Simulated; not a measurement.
# Ca (fcc): relaxation for a chemical potential

Aim: the relaxed structure and energy per atom of Ca (fcc), a reference for formation energies.

Main program and level: unnamed code; plane-wave PAW DFT, PBEsol; relaxation of a reference phase for chemical potentials; PAW set soft_1.

## 1. Starting point

It takes space group Fm-3m (No. 225, cubic). Conventional cell: a = 5.588 Å, b = 5.588 Å, c = 5.588 Å, α = 90.00°, β = 90.00°, γ = 90.00°. Nearest to Ca lie 12 Ca at 3.95 Å.

## 2. Reference phase

Cell and atoms are relaxed together, until forces and stress fall under their thresholds.

Ca.pbesol/input.yaml

```yaml
crystal:
  lattice:
    - [0.0, 2.7942, 2.7942]
    - [2.7942, 0.0, 2.7942]
    - [2.7942, 2.7942, 0.0]
  atoms:
    - { symbol: Ca, position: [0.0, 0.0, 0.0] }
basis:
  ecutwfc: 420
  xc_grid: 2
hamiltonian:
  xc: pbesol
  pseudopotentials: { kind: paw, paw: { folder: soft_1 }, xc_functional: pbe }
kpoints:
  mp_grid: { grid: [12, 12, 12] }
scf:
  occupations: { method: fermi_dirac, width: 0.05 }
  max_iter: 150
output:
  forces: true
  stress: true
relax:
  f_tol: 0.01
  max_steps: 60
  cell: {}
checkpoint:
  write: "../Ca.pbesol.run"
  compress: false
  write_wavefunctions: false
  write_every: 100000
```

The run is started by

```sh
> dft run input.yaml --threads 4 --pin off --max-ram 13189MiB --backend cpu --events-out ev --progress --plain --runs-dir out
```

Numbers of over 12 decimals in the logs are rounded to 6 here.

The program printed:

```text
[... repeated set-up lines and file paths are left out, and long positions are rounded to six places ...]
Engine: dft, aarch64-unknown-linux-gnu
Pseudopotentials: kind: paw
Pseudopotential: Ca, paw, valence charge 10, recommended cutoff 420 eV (normal), soft_1/Ca.paw
Functional definition: PBEsol
  exchange = pbesol_x
  correlation = pbesol_c
Crystal: 1 atoms, lattice volume = 43.632 Å³
Basis set: ecut = 420 eV, 869 PW (Γ), exchange–correlation on 54×54×54 points (8 copies of the dense FFT grid, shifted against one another)
Bands: 9, of which v1, the nominal top of the filled ones, is band 5 counted from 1 (4 counted from 0)
Symmetry: 48 space group operations
Space group: Fm-3m (ITA 225), of the structure as read, at distance tolerance 3.5e-5 Å
k-points: 72 of 1728
Non-local potential: Ca, projectors of the file, l = 0: 3, l = 1: 2, l = 2: 2
PAW form: soft (Blöchl's): semilocal exchange-correlation on the pseudo side does not see the compensation charge
PAW frozen core: Ca, regenerated for the run's functional, and the local potential with it (the file was generated under x = pbe(κ = 0.804, μ = 0.219515), c = pbe(β = 0.066725))
PAW one-centre angular grid: Ca, 110 points (default); XC on 64 Gauss nodes
Initial density: superposition of atomic densities (chi_scale 0.1, normalization cell)
Initial wavefunctions: pseudopotential atomic-orbital guess
Functional: x = pbesol(κ = 0.804, μ = 0.123457), c = pbesol(β = 0.046)
SCF iter   1: F=—  HF=-1793.722287 eV  |F-HF|=—  |Δ(HF+E_count)|=         —  Δρ=6.26e-3  dr2=1.44e-2  ethr=3.10e-3  ⟨swp⟩=6.0  Hψ=5284  notcnv=0
preconditioner: auto → none  [metal: Δε(μ)=0.012 eV  Ē_g=3.464 eV  σ=0.050 eV  W_gap=0.06  n_scr=8 (ndim 8)  ℏωp=8.0 eV  f_vac=0.000  D(μ)=1.56/eV (n_scr^D=14)  sad-step TF]
SCF iter   2: F=—  HF=-1793.724714 eV  |F-HF|=—  |Δ(HF+E_count)|=   2.43e-3  Δρ=4.04e-3  dr2=6.93e-3  ethr=1.44e-4  ⟨swp⟩=2.0  Hψ=1477  notcnv=0
SCF iter   3: F=—  HF=-1793.726890 eV  |F-HF|=—  |Δ(HF+E_count)|=   2.18e-3  Δρ=5.70e-4  dr2=1.30e-4  ethr=6.93e-5  ⟨swp⟩=2.1  Hψ=928  notcnv=0
SCF iter   4: F=—  HF=-1793.726850 eV  |F-HF|=—  |Δ(HF+E_count)|=   4.00e-5  Δρ=8.26e-5  dr2=3.21e-6  ethr=1.30e-6  ⟨swp⟩=2.0  Hψ=983  notcnv=0
SCF iter   5: F=—  HF=-1793.726848 eV  |F-HF|=—  |Δ(HF+E_count)|=   1.98e-6  Δρ=1.01e-5  dr2=2.76e-8  ethr=1.00e-9  ⟨swp⟩=3.0  Hψ=2578  notcnv=0
SCF iter   6: F=-1793.726848 eV  HF=-1793.726848 eV  |F-HF|=1.26e-10  |Δ(HF+E_count)|=   3.85e-9  Δρ=1.62e-6  dr2=7.11e-10  ethr=2.76e-10  ⟨swp⟩=2.0  Hψ=2200  notcnv=0
SCF 1 converged in 6 iterations: F = -1793.726848 eV  dr2 = 7.11e-10
  greatest PAW one-centre occupation: 0.996 electrons in one spin orbital (limit 2), on the Ca atom at site 0 (counted from 0), in its partial waves of l = 0
relax step   1: F+E_penalty+E_count = -1793.72684794 eV  Δ(F+E_penalty+E_count) = +0.000e0 eV  max|allowed force component| = 0.000e0 eV/Å  Δτ_max = 0.0000 Å  P = -1.157 GPa  Ω = 43.632 Å³  (6 SCF iters, dr2 threshold 1.00e-7 eV, accepted)
[... the SCF cycles and remarks between the steps are left out from here to the last step ...]
relax step   2: F+E_penalty+E_count = -1793.73438875 eV  Δ(F+E_penalty+E_count) = -7.541e-3 eV  max|allowed force component| = 0.000e0 eV/Å  Δτ_max = 0.0000 Å  P = -0.712 GPa  Ω = 42.346 Å³  energy of the carried Pulay correction = +1.420e-6 eV  (4 SCF iters, dr2 threshold 1.00e-7 eV, accepted)
relax step   3: F+E_penalty+E_count = -1793.73839467 eV  Δ(F+E_penalty+E_count) = -4.006e-3 eV  max|allowed force component| = 0.000e0 eV/Å  Δτ_max = 0.0000 Å  P = +0.064 GPa  Ω = 40.439 Å³  energy of the carried Pulay correction = +3.606e-6 eV  (4 SCF iters, dr2 threshold 1.00e-7 eV, accepted)
relax step   4: F+E_penalty+E_count = -1793.73842332 eV  Δ(F+E_penalty+E_count) = -2.865e-5 eV  max|allowed force component| = 0.000e0 eV/Å  Δτ_max = 0.0000 Å  P = +0.001 GPa  Ω = 40.581 Å³  energy of the carried Pulay correction = +3.440e-6 eV  (3 SCF iters, dr2 threshold 1.03e-8 eV, accepted)
Initial wavefunctions: pseudopotential atomic-orbital guess (no wavefunctions were taken with the density)
iter 1 solved again at ethr=2.70e-8 eV; its pass at ethr=3.10e-3 eV (dr2=2.70e-6 eV) is discarded
SCF iter   1: F=—  HF=-1793.738417 eV  |F-HF|=—  |Δ(HF+E_count)|=         —  Δρ=1.22e-5  dr2=1.33e-8  ethr=2.70e-8  ⟨swp⟩=3.1  Hψ=7378  notcnv=0
SCF iter   2: F=—  HF=-1793.738417 eV  |F-HF|=—  |Δ(HF+E_count)|=   3.64e-7  Δρ=5.71e-6  dr2=1.97e-9  ethr=1.33e-10  ⟨swp⟩=2.5  Hψ=1002  notcnv=0
SCF iter   3: F=—  HF=-1793.738417 eV  |F-HF|=—  |Δ(HF+E_count)|=  6.23e-11  Δρ=1.31e-6  dr2=1.09e-10  ethr=1.97e-11  ⟨swp⟩=1.0  Hψ=648  notcnv=0
SCF iter   4: F=-1793.738417 eV  HF=-1793.738417 eV  |F-HF|=2.27e-13  |Δ(HF+E_count)|=  7.73e-12  Δρ=5.50e-8  dr2=4.32e-13  ethr=1.00e-12  ⟨swp⟩=5.0  Hψ=2154  notcnv=0
SCF 5 converged in 4 iterations: F = -1793.738417 eV  dr2 = 4.32e-13
relax step   5: F+E_penalty+E_count = -1793.73841705 eV  Δ(F+E_penalty+E_count) = +6.266e-6 eV  max|allowed force component| = 0.000e0 eV/Å  Δτ_max = 0.0000 Å  P = +0.002 GPa  Ω = 40.581 Å³  stress off target by 1.66e-3 GPa  SCF on the basis re-selected at this cell (its energy is not comparable with the rows above)  (4 SCF iters)
basis re-selected at this cell: Δ(F+E_penalty+E_count) = +6.266e-6 eV, ΔP = +0.000 GPa vs the last step (what re-selecting the basis moved, of the pressure what is left beyond the Pulay correction that the steps carried, after the strain that the cell walked [...]
SCF converged after 4 iterations
Free energy (F): -1793.738417 eV
Harris-Foulkes:  -1793.738417 eV  (|F-HF|=2.27e-13)
Internal energy: -1793.725955 eV  (E = F + TS)
E sigma→0 (E₀):  -1793.732186 eV
Entropy (-TS):   -0.012462 eV (-12.462 meV/atom)
Fermi energy:    5.161555 eV
--- Per-component energies (eV) ---
  E_band       = -171.450516
  E_kinetic    = 251.649451
  E_local      = -839.884904  (includes V_loc(G=0)·N_el)
  E_nonlocal   = 91.263457
  E_hartree    = 276.954514
  E_xc         = -125.069252
  E_vxc        = -155.951125  (∫ρ·V_xc dr)
  E_paw        = -843.618748  (= ΣΔE_a)
  E_vpaw       = -72.436416  (= ΣTr[D̂ρ^β])
  E_aug_tail   = -0.000005  (compensation charges beyond the density's cutoff)
  E_ewald      = -605.139264
  E_core_change = 0.118794  (= ΣΔE_core)
  E_smearing   = -0.012462  (= −TS)
  E_closure    = -0.000000  (closes the sum)
  Σ components = -1793.738417   (vs F -1793.738417, Δ=0.00e0)
--- Forces (eV/Å), atoms counted from 1 ---
  atom   1  Ca     0.00000000     0.00000000    -0.00000000
  max |Σ_I F_I| component: 3.29e-32 eV/Å
--- Stress (GPa, compression-positive) ---
        0.001657       0.000000       0.000000
        0.000000       0.001657       0.000000
        0.000000       0.000000       0.001657
  P = ⅓ Tr σ = 0.0017 GPa (0.017 kbar)
--- Relaxed structure (4 steps of the walk, 4 accepted, 1 SCFs on fresh bases) ---
  F+E_penalty+E_count = -1793.73841705 eV   max|allowed force component| = 0.000e0 eV/Å   (the final SCF, on the basis selected at the relaxed cell)
  cell:  # Å, volume = 40.5806 Å³
    - [0, 2.727487, 2.727487]
    - [2.727487, 0, 2.727487]
    - [2.727487, 2.727487, 0]
  atoms:
    - { symbol: Ca, position: [0.0, 0.0, 0.0] }
```

The job ended after 3.6 s (4 threads of Arm Neoverse N1, shared host; peak memory 0.31 GiB).

Relaxation path:

```
step  energy less that of the first step (eV)  largest force component (eV/Å)  pressure (GPa)  volume (Å³)
   1                                   0.0000                          0.0000           -1.16        43.63
   2                                  -0.0075                          0.0000           -0.71        42.35
   3                                  -0.0115                          0.0000            0.06        40.44
   4                                  -0.0116                          0.0000            0.00        40.58
  5*                                  -0.0116                          0.0000            0.00        40.58
```

Relaxation steps marked * repeat the geometry before them on a plane-wave basis chosen anew for their cell, so energy and pressure can jump there.

```
conventional cell, symmetrised  before  after  change
                         a (Å)   5.588  5.455  -2.4 %
                         b (Å)   5.588  5.455  -2.4 %
                         c (Å)   5.588  5.455  -2.4 %
              volume (Å³/atom)   43.63  40.58  -7.0 %
```

Final coordinates:

```xyz
1
Lattice="0.0000 2.7275 2.7275 2.7275 0.0000 2.7275 2.7275 2.7275 0.0000" Properties=species:S:1:pos:R:3 pbc="T T T"
Ca    0.0000    0.0000    0.0000
```

Numbers from this step:

```yaml
energy_per_atom_on_the_program_s_zero: -1793.7322 eV
```

The relaxation ends with a pressure of 0.00 GPa.

## 3. Summary of results

- volume per atom, start and end: 43.63 and 40.58 Å³
- cell vectors at the end, lengths: 3.857, 3.857, 3.857 Å

The cell shrank by 7.0 % in volume. The energy per atom is on the program's own zero and has a meaning only in differences between runs alike.

[Logs are printed without paths, hosts, clocks, repeated set-up lines and the standing remarks that a program may print on its own settings, such as how far it seeks lower states.]

[Elemental Th, Pa, Ac and Ra were run at their measured lattice, without relaxation.]

[Hosts, paths, dates, database ids (printed as entryN), source tags and the programs' standing remarks are cut or masked in the printed files.]
